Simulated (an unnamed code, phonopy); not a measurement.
Computed results, one entry a study.

### Grüneisen parameters and expansion of ZrC (Fm-3m)

Symmetry: Fm-3m, No. 225, cubic system. The conventional cell has a = 4.669 Å, b = 4.669 Å, c = 4.669 Å, α = 90.00°, β = 90.00°, γ = 90.00°. Nearest to Zr lie 6 C at 2.33 Å. Nearest to C lie 6 Zr at 2.33 Å. Farther neighbours are not listed.

| Item | Value |
| --- | --- |
| method | DFT PBEsol, scalar-relativistic, plane waves, PAW |
| program | unnamed code and phonopy 4.10.0 |
| settings of one run | cutoff 420 eV, 16×16×16 k-mesh, Methfessel-Paxton occupations, smearing width 0.2 eV, 4×4×4 q-mesh |
| cost | 15 runs, 24 min in all on 4 threads of Arm Neoverse V1, shared host (the runs of this entry) |
| notes | The database entry behind the starting cell differs from later determinations by our own check (an axis about 0.7 % long against later determinations). The fit leaves out the electrons’ free energy, which adds to C_P and to the expansion of a metal at high temperature. |
| volume expansion coefficient at 300 K | 17.23 1e-6/K |
| isothermal bulk modulus at 300 K | 227.5 GPa |
| C_P at 300 K | 18.99 J/mol-atom/K |
| Grüneisen parameter at 300 K | 1.608 |
| mean mode Grüneisen parameter at 300 K | 1.58 |

Near room temperature ZrC expands by 17.2 × 10⁻⁶/K in volume by PBEsol, with C_P = 19.0 J/(mol K) per mole of atoms and B_T = 227 GPa. C_P at room temperature is 76 % of the classical 3R an atom, so the stiffest modes are still partly frozen out.

[Hosts, paths, dates, database ids (printed as entryN), source tags and the programs' standing remarks are cut or masked in the printed files.]

[A step with changed settings may run another functional than the one named; its input shows which.]
